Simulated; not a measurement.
# Collinear magnetic orders of CrSiTe3

Wanted: the moments of CrSiTe3 and the energy of each order that was tried.

Program: an electronic-structure code. Level of theory: PBEsol; plane-wave spin-polarised DFT, collinear, default PAW files, self-consistent single point. Results are calculated unless marked as measured.

**Measured values to reproduce.**

For Cr2Si2Te6, rhombohedral van der Waals layered (self-flux-grown single crystal, 2 K), “Spin-phonon scattering-induced low thermal conductivity in a van der Waals layered ferromagnet Cr2Si2Te6” (2023, arxiv:2305.13268) gives, by isothermal magnetization (VSM): moment (saturation moment per Cr, field out of plane) about 2.8 μB [saturation magnetization in applied out-of-plane field, not a zero-field ordered moment …].

## Step 1: Set-up

It takes space group R-3 (No. 148, trigonal). Conventional cell: a = 6.831 Å, b = 6.831 Å, c = 21.773 Å, α = 90.00°, β = 90.00°, γ = 120.00°. Nearest to Cr lie 6 Te at 2.79 to 2.80 Å. Nearest to Si lie 1 Si at 2.27 Å and 3 Te at 2.53 Å. Te has 1 Si at 2.53 Å and 2 Cr at 2.79 to 2.80 Å nearest. Farther neighbours and most contacts between anions are not listed.

## Step 2: Run 1 (ferro ++)

The first start has every moment pointing the same way.

Contents of input.yaml:

```yaml
crystal:
  lattice:
    - [3.4152614328, 1.9718021076, 7.2576780084]
    - [-3.4152614328, 1.9718021076, 7.2576780084]
    - [0.0, -3.9436042152, 7.2576780084]
  atoms:
    - { symbol: Cr, position: [0.6661873, 0.6661873, 0.6661873], spin: 3.0 }
    - { symbol: Cr, position: [0.3338127, 0.3338127, 0.3338127], spin: 3.0 }
    - { symbol: Si, position: [0.05220242, 0.05220242, 0.05220242] }
    - { symbol: Si, position: [0.94779758, 0.94779758, 0.94779758] }
    - { symbol: Te, position: [0.72118351, 0.07765044, 0.43974779] }
    - { symbol: Te, position: [0.43974779, 0.72118351, 0.07765044] }
    - { symbol: Te, position: [0.07765044, 0.43974779, 0.72118351] }
    - { symbol: Te, position: [0.92234956, 0.56025221, 0.27881649] }
    - { symbol: Te, position: [0.56025221, 0.27881649, 0.92234956] }
    - { symbol: Te, position: [0.27881649, 0.92234956, 0.56025221] }
magnetization:
  spin_polarized: true
kpoints:
  mp_grid: { grid: [6, 6, 6] }
hamiltonian:
  xc: pbesol
scf:
  occupations: { method: fermi_dirac, width: 0.05 }
  lower_state_search: "off"
checkpoint:
  write: ground.run
  compress: false
  write_wavefunctions: false
  write_every: 100000
```

Command:

```console
> dft run input.yaml --threads 8 --pin off --max-ram 15360MiB --backend cpu --events-out ev --progress --plain --runs-dir out
```

The runs that follow: order 2, typed as antiferro +−; run 3 (antiferro q=(0,0,1/2) +−−+); start 4: antiferro q=(0,0,1/2) +−+−; energies of the orders. Settings of the main run: cutoff 420 eV, 6×6×6 k-mesh, Fermi-Dirac occupations, smearing width 0.05 eV, search for lower states off, start orbitals atoms.

What does the calculation give for the largest site moment in that state?

The site moments add up to 5.78 μB, near the cell's 6.00 μB; the rest lies between the atoms. Symmetry leaves 3 kinds of site among the 10 atoms, and equivalent atoms carry values of equal size. Of the runs that finished, the ferromagnetic state from the start «ferro ++» lies lowest, with moments up to 3.07 μB, 9.9 meV a magnetic atom below the next, an antiferromagnetic state.

| Item | Value |
| --- | --- |
| lowest state found | ferromagnetic (started as ferro ++) |
| largest site moment in that state | 3.07 μB |
| net moment a cell in that state | 6 μB |
| next state | antiferromagnetic, 9.88 meV a magnetic atom higher |

The moments on Cr change by no more than 3 % between the orders, so they keep their size.

Computed beside measured:

| quantity | measured | PBEsol |
| --- | --- | --- |
| moment (net of the parallel state, a Cr) (μB) | 2.8 | 3.00 (+7.1 %) |

Measured values from arxiv:2305.13268 (2023).

How well it matches: The moment is off by +7.1 %. No cell relaxation is part of this session.

Wall times in the study that this comes from, which may hold more runs than are used here (SCF, PBEsol, spin-polarised, CrSiTe3, cutoff 420 eV), all on 8 threads of Arm Neoverse V2, shared host:

| atoms | k-mesh | runs | wall time |
| --- | --- | --- | --- |
| 10 | 6×6×6 | 2 | 18 to 38 s each |
| 20 | 6×6×3 | 2 | 61 to 63 s each |

[Logs and program files are shortened in this print: banners, set-up blocks, solver, clock and traceback lines can be left out without a mark of their own.]

[Logs are printed without paths, hosts, clocks, repeated set-up lines and the standing remarks that a program may print on its own settings, such as how far it seeks lower states.]

[Hosts, paths, dates, database ids (printed as entryN), source tags and the programs' standing remarks are cut or masked in the printed files.]

[Where a cell is said to come from a database of computed structures, the database is the Materials Project.]
